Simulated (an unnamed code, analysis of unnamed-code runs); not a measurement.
# Na-H pair in ZnO: local vibrational mode, PBE, part 2 of 2

Aim: the local vibrational mode of the Na-H pair in ZnO, to be set beside the measurement. Set-up: PBE, 72-site cell, PBE lattice, 420 eV, k: the single point 1/4 1/4 1/4, anharmonic cut along the mode. The model is a cell of 72 host atoms with Na put on another atom's site and H put in between. The frequencies come from force constants among the defect atom and its neighbours, with the masses of the isotopes named.

unnamed code; PBE, 72-site cell, PBE lattice, 420 eV, k: the single point 1/4 1/4 1/4, anharmonic cut along the mode.

So far. Step 2 (Relaxation, charge 0): Neighbours of the added atoms: H73: O39 0.98, Zn34 2.09, Zn61 2.21 Å.

## (3) Local vibrational modes

A local mode lives on the defect and the atoms next to it, so only the sites listed in the input are displaced, which costs far fewer SCF runs than the whole cell would.

This step: plane-wave PAW DFT, PBE; finite-displacement force constants among the atoms nearest to a defect, the others at rest.

File modes/input.yaml:

```yaml
crystal:
  lattice:
    - [9.83855992, 0.0, 0.0]
    - [-4.91927996, 8.52044283, 0.0]
    - [0.0, 0.0, 10.58650209]
  atoms:
    - { symbol: Zn, position: [0.110743266, 0.222356553, 0.249067441] }
    - { symbol: Zn, position: [0.221342066, 0.110535715, 0.000105548] }
[... 25 atom lines left out ...]
    - { symbol: O, position: [0.435357567, 0.203829113, 0.436834019] }
    - { symbol: Zn, position: [0.431390175, 0.197044195, 0.751407928] }
[... 1 atom line left out ...]
    - { symbol: O, position: [0.557080386, 0.109981355, 0.687648388] }
[... 4 atom lines left out ...]
    - { symbol: O, position: [0.435619455, 0.563906166, 0.436848054] }
    - { symbol: Zn, position: [0.431836077, 0.567785551, 0.751737579] }
    - { symbol: Na, position: [0.555505009, 0.443958116, 0.508357269] }
    - { symbol: O, position: [0.555360854, 0.444342675, 0.723174009] }
[... 20 atom lines left out ...]
    - { symbol: O, position: [0.795692616, 0.564124001, 0.436957945] }
    - { symbol: Zn, position: [0.802652358, 0.568241167, 0.751258037] }
[... 1 atom line left out ...]
    - { symbol: O, position: [0.889610321, 0.442400495, 0.687636433] }
[... 7 atom lines left out ...]
    - { symbol: O, position: [0.889650017, 0.780864387, 0.68774385] }
[... 1 atom line left out ...]
    - { symbol: H, position: [0.556211372, 0.443817254, 0.815805411] }
basis:
  ecutwfc: 420
  xc_grid: 2
hamiltonian:
  xc: pbe
kpoints:
  mp_grid: { grid: [1, 1, 1], shift: [0.25, 0.25, 0.25] }
scf:
  occupations: { method: fermi_dirac, width: 0.01 }
  max_iter: 120
output: {}
checkpoint:
  read: "../relax.run"
phonons:
  supercell: [1, 1, 1]
  displaced_sites: [28, 33, 38, 60, 72]
```

Launch:

```
> dft run input.yaml --threads 4 --pin off --max-ram 7536MiB --backend cpu --events-out ev --progress --plain --runs-dir out
```

Numbers of over 12 decimals in the logs are rounded to 6 here.

Output:

```text
[...]
Crystal: 73 atoms, lattice volume = 887.455 Å³
Basis set: ecut = 420 eV, 17351 PW (Γ), exchange–correlation on 144×144×144 points (8 copies of the dense FFT grid, shifted against one another)
Bands: 396, of which v1, the nominal top of the filled ones, is band 323 counted from 1 (322 counted from 0)
Symmetry: 1 space group operations
k-points: 1
[...]
Stability of the state it starts from, as read at its close in the unpolarized treatment: not read negative (Ritz values of 1 − χ₀K, real part plus size of imaginary part, from 1.1 to 1.5, by its mixing steps under no symmetry)
[...]
iter 1 solved again at ethr=2.79e-12 eV; its pass at ethr=3.10e-3 eV (dr2=1.80e-8 eV) is discarded
[...]
SCF iter   6: F=-138110.104550 eV  HF=-138110.104550 eV  |F-HF|=1.16e-10  |Δ(HF+E_count)|=    0.00e0  Δρ=1.77e-8  dr2=2.51e-12  ethr=1.00e-12  ⟨swp⟩=4.0  Hψ=1337  notcnv=0
[...]
symmetry images taken by strict's conditions (phonons.symmetry_images: auto; settled by no image being taken that strict refuses)
  force constants formed among 5 of 73 sites (Zn 28, Zn 33, O 38, Zn 60, H 72); the other 68 at rest. The modes move the named sites alone.
  the frequencies, the zero-point energy and the sums are of the block with the acoustic sum rule laid on its rows. Row sums over every site: 5.2e-3 eV/Å² at the most
  transpose residual: 1.5e-4 eV/Å²
  largest component of a force at the reference: 7.0e-3 eV/Å on a named site, 4.4e-3 eV/Å on a site at rest
  frequencies among the named sites at Γ of the cell (cm⁻¹): 109.89 156.58 167.82 175.13 186.04 202.40 232.26 237.10 240.25 331.48 331.89 340.75 726.32 742.19 3487.94
  unstable modes among the named sites: 0
  frequencies as built, with no sum rule (cm⁻¹): 109.89 156.58 167.82 175.13 186.04 202.41 232.26 237.10 240.25 331.49 331.90 340.86 726.30 742.16 3487.93
  zero-point energy: 0.475358 eV/cell   skipped modes (ω ≤ 0): 0
  not written: the harmonic force-constant file, the file of eigenvectors (these modes' are written with the force constants), the density of states and the dispersion, which are of every site
[key lines of the parts left out:]
SCF converged after 6 iterations
Free energy (F): -138110.104550 eV
Fermi energy:    7.714427 eV
```

It took 13 min on 4 threads of Arm Neoverse V2, shared host; peak memory 2.2 GiB.

This step gave:

* free energy: -138110.1046 eV

The modes with the largest weight on the probed atoms (the light atom of a pair), for the masses of each isotope. Modes of the displaced atoms (local only where they lie over the host's phonons):

| isotopes | mode (cm⁻¹) | share of the defect atoms |
| --- | --- | --- |
| H | 3488 | 0.943 |
| H | 742.2 | 0.965 |
| H | 726.4 | 0.977 |
| D | 2537 | 0.891 |
| D | 534.8 | 0.923 |
| D | 520.5 | 0.941 |

## (4) Point 1 along the mode

A light atom samples the curved part of its well, so the energy is mapped along the mode and the one-dimensional Schrödinger equation solved on it.

This step: plane-wave PAW DFT, PBE; single point of a defect supercell.

File cut0/input.yaml:

```yaml
crystal:
  lattice:
    - [9.83855992, 0.0, 0.0]
    - [-4.91927996, 8.52044283, 0.0]
    - [0.0, 0.0, 10.58650209]
  atoms:
    - { symbol: Zn, position: [0.110743266, 0.222356553, 0.249067441] }
    - { symbol: Zn, position: [0.221342066, 0.110535715, 0.000105548] }
[... 25 atom lines left out ...]
    - { symbol: O, position: [0.435357567, 0.203829113, 0.436834019] }
    - { symbol: Zn, position: [0.431396079, 0.197055953, 0.751405199] }
[... 1 atom line left out ...]
    - { symbol: O, position: [0.557080386, 0.109981355, 0.687648388] }
[... 4 atom lines left out ...]
    - { symbol: O, position: [0.435619455, 0.563906166, 0.436848054] }
    - { symbol: Zn, position: [0.431836077, 0.567785551, 0.751737579] }
    - { symbol: Na, position: [0.555505009, 0.443958116, 0.508357269] }
    - { symbol: O, position: [0.555375617, 0.444333347, 0.724833784] }
[... 20 atom lines left out ...]
    - { symbol: O, position: [0.795692616, 0.564124001, 0.436957945] }
    - { symbol: Zn, position: [0.802640556, 0.568235233, 0.751255275] }
[... 1 atom line left out ...]
    - { symbol: O, position: [0.889610321, 0.442400495, 0.687636433] }
[... 7 atom lines left out ...]
    - { symbol: O, position: [0.889650017, 0.780864387, 0.68774385] }
[... 1 atom line left out ...]
    - { symbol: H, position: [0.555998433, 0.443955397, 0.788855293] }
basis:
  ecutwfc: 420
  xc_grid: 2
hamiltonian:
  xc: pbe
kpoints:
  mp_grid: { grid: [1, 1, 1], shift: [0.25, 0.25, 0.25] }
scf:
  occupations: { method: fermi_dirac, width: 0.01 }
  max_iter: 120
output:
  forces: true
checkpoint:
  read: "../relax.run"
```

Output:

```text
[...]
Warning: checkpoint.read: the run can stay near the saved state's solution: 5 site(s) moved relative to the saved geometry (max |Δs| = 2.695e-2 fractional); [...]
[...]
Crystal: 73 atoms, lattice volume = 887.455 Å³
Basis set: ecut = 420 eV, 17351 PW (Γ), exchange–correlation on 144×144×144 points (8 copies of the dense FFT grid, shifted against one another)
Bands: 396, of which v1, the nominal top of the filled ones, is band 323 counted from 1 (322 counted from 0)
Symmetry: 1 space group operations
[...]
k-points: 1
[...]
SCF iter   4: F=—  HF=-138105.574569 eV  |F-HF|=—  |Δ(HF+E_count)|=   6.13e-3  Δρ=5.34e-4  dr2=1.48e-3  ethr=3.35e-6  ⟨swp⟩=3.0  Hψ=658  notcnv=0  defer=45
automatic band count: iteration 4 solves 374 bands in place of 396: the levels show a gap, and the empty bands left out lie too high to hold charge; the band table lists the bands solved (type scf.n_extra_bands for more)
[...]
SCF converged after 10 iterations
Free energy (F): -138105.574155 eV
[...]
Internal energy: -138105.574155 eV  (E = F + TS)
E sigma→0 (E₀):  -138105.574155 eV
Fermi energy:    7.710215 eV
[...]
--- Forces (eV/Å), atoms counted from 1 ---
  atom   1  Zn     0.00179125     0.00080740    -0.00833822
  atom   2  Zn     0.02135539     0.00919710    -0.00748958
  [... 25 atoms left out ...]
  atom  28  O     -0.00002646     0.00373728     0.02075744
  atom  29  Zn    -0.00003627    -0.16871705     0.07337700
  [... 6 atoms left out ...]
  atom  36  O      0.00378219    -0.00144732     0.02045965
  atom  37  Zn    -0.14671453     0.08490529     0.06888794
  atom  38  Na    -0.00072224     0.00070102     0.04438730
  atom  39  O     -0.51672066     0.20956389   -44.72087779
  [... 20 atoms left out ...]
  atom  60  O     -0.00300000    -0.00352110     0.01899347
  atom  61  Zn     0.14635924     0.08473607     0.07848276
  [... 1 atom left out ...]
  atom  63  O     -0.02509646     0.00181100    -0.00704607
  [... 9 atoms left out ...]
  atom  73  H      0.50910488    -0.20891517    44.96387336
  max |Σ_I F_I| component: 5.21e-4 eV/Å
```

Run time: 25 s. Hardware: 4 threads; peak memory 2 GiB; 97 s of CPU time.

Read from the output:

```
free energy : -138105.5742 eV
```

The series, run alike:

| run | outcome | energy less the first (eV) | moment (μB) | time |
| --- | --- | --- | --- | --- |
| point 1 along the mode | converged | 0.0000 | 0.00 | 25 s |
| point 2 along the mode | converged | -2.6410 | 0.00 | 24 s |
| point 3 along the mode | converged | -3.8129 | 0.00 | 22 s |
| point 4 along the mode | converged | -4.3837 | 0.00 | 24 s |
| point 5 along the mode | converged | -4.4287 | 0.00 | 24 s |
| point 6 along the mode | converged | -4.1888 | 0.00 | 24 s |
| point 7 along the mode | converged | -3.9026 | 0.00 | 24 s |
| point 8 along the mode | converged | -3.5478 | 0.00 | 25 s |
| point 9 along the mode | converged | -3.1899 | 0.00 | 25 s |

## (5) Anharmonic fundamental

Analysis of the runs above: one-dimensional Schroedinger equation on a polynomial through PBE energies along the local mode.

It gives:

- stretch: 3295 cm⁻¹
- stretch harmonic: 3488 cm⁻¹

Table of energy by normal coordinate:

| normal coordinate (amu½ Å) | energy (eV) |
| --- | --- |
| -0.295 | 4.53 |
| -0.216 | 1.89 |
| -0.147 | 0.718 |
| -0.074 | 0.147 |
| 0.000 | 0 |
| 0.074 | 0.102 |
| 0.147 | 0.342 |
| 0.216 | 0.628 |
| 0.295 | 0.983 |
| 0.374 | 1.34 |

## (6) What came out

* distance from the defect atom to its nearest neighbour: 0.981 Å
* O-H stretch, 1H: 3295 cm⁻¹
* time of the whole chain: 19 min on 4 threads

O-H stretch, 1H: computed 3295 cm⁻¹, measured 3304 cm⁻¹; 9 cm⁻¹ (0 %) below the measurement. The anharmonic cut moves the O-H stretch, 1H from 3488 to 3295 cm⁻¹; a straight cut leaves out the coupling to the other modes. Only the named neighbours move, so modes near the host's band are approximate.

[Logs are printed without paths, hosts, clocks, repeated set-up lines and the standing remarks that a program may print on its own settings, such as how far it seeks lower states.]

[Hosts, paths, dates, database ids (printed as entryN), source tags and the programs' standing remarks are cut or masked in the printed files.]

[For some hosts the program warned that the k-mesh of the response run may be too coarse for force constants and the static dielectric constant; such warnings are not shown here.]
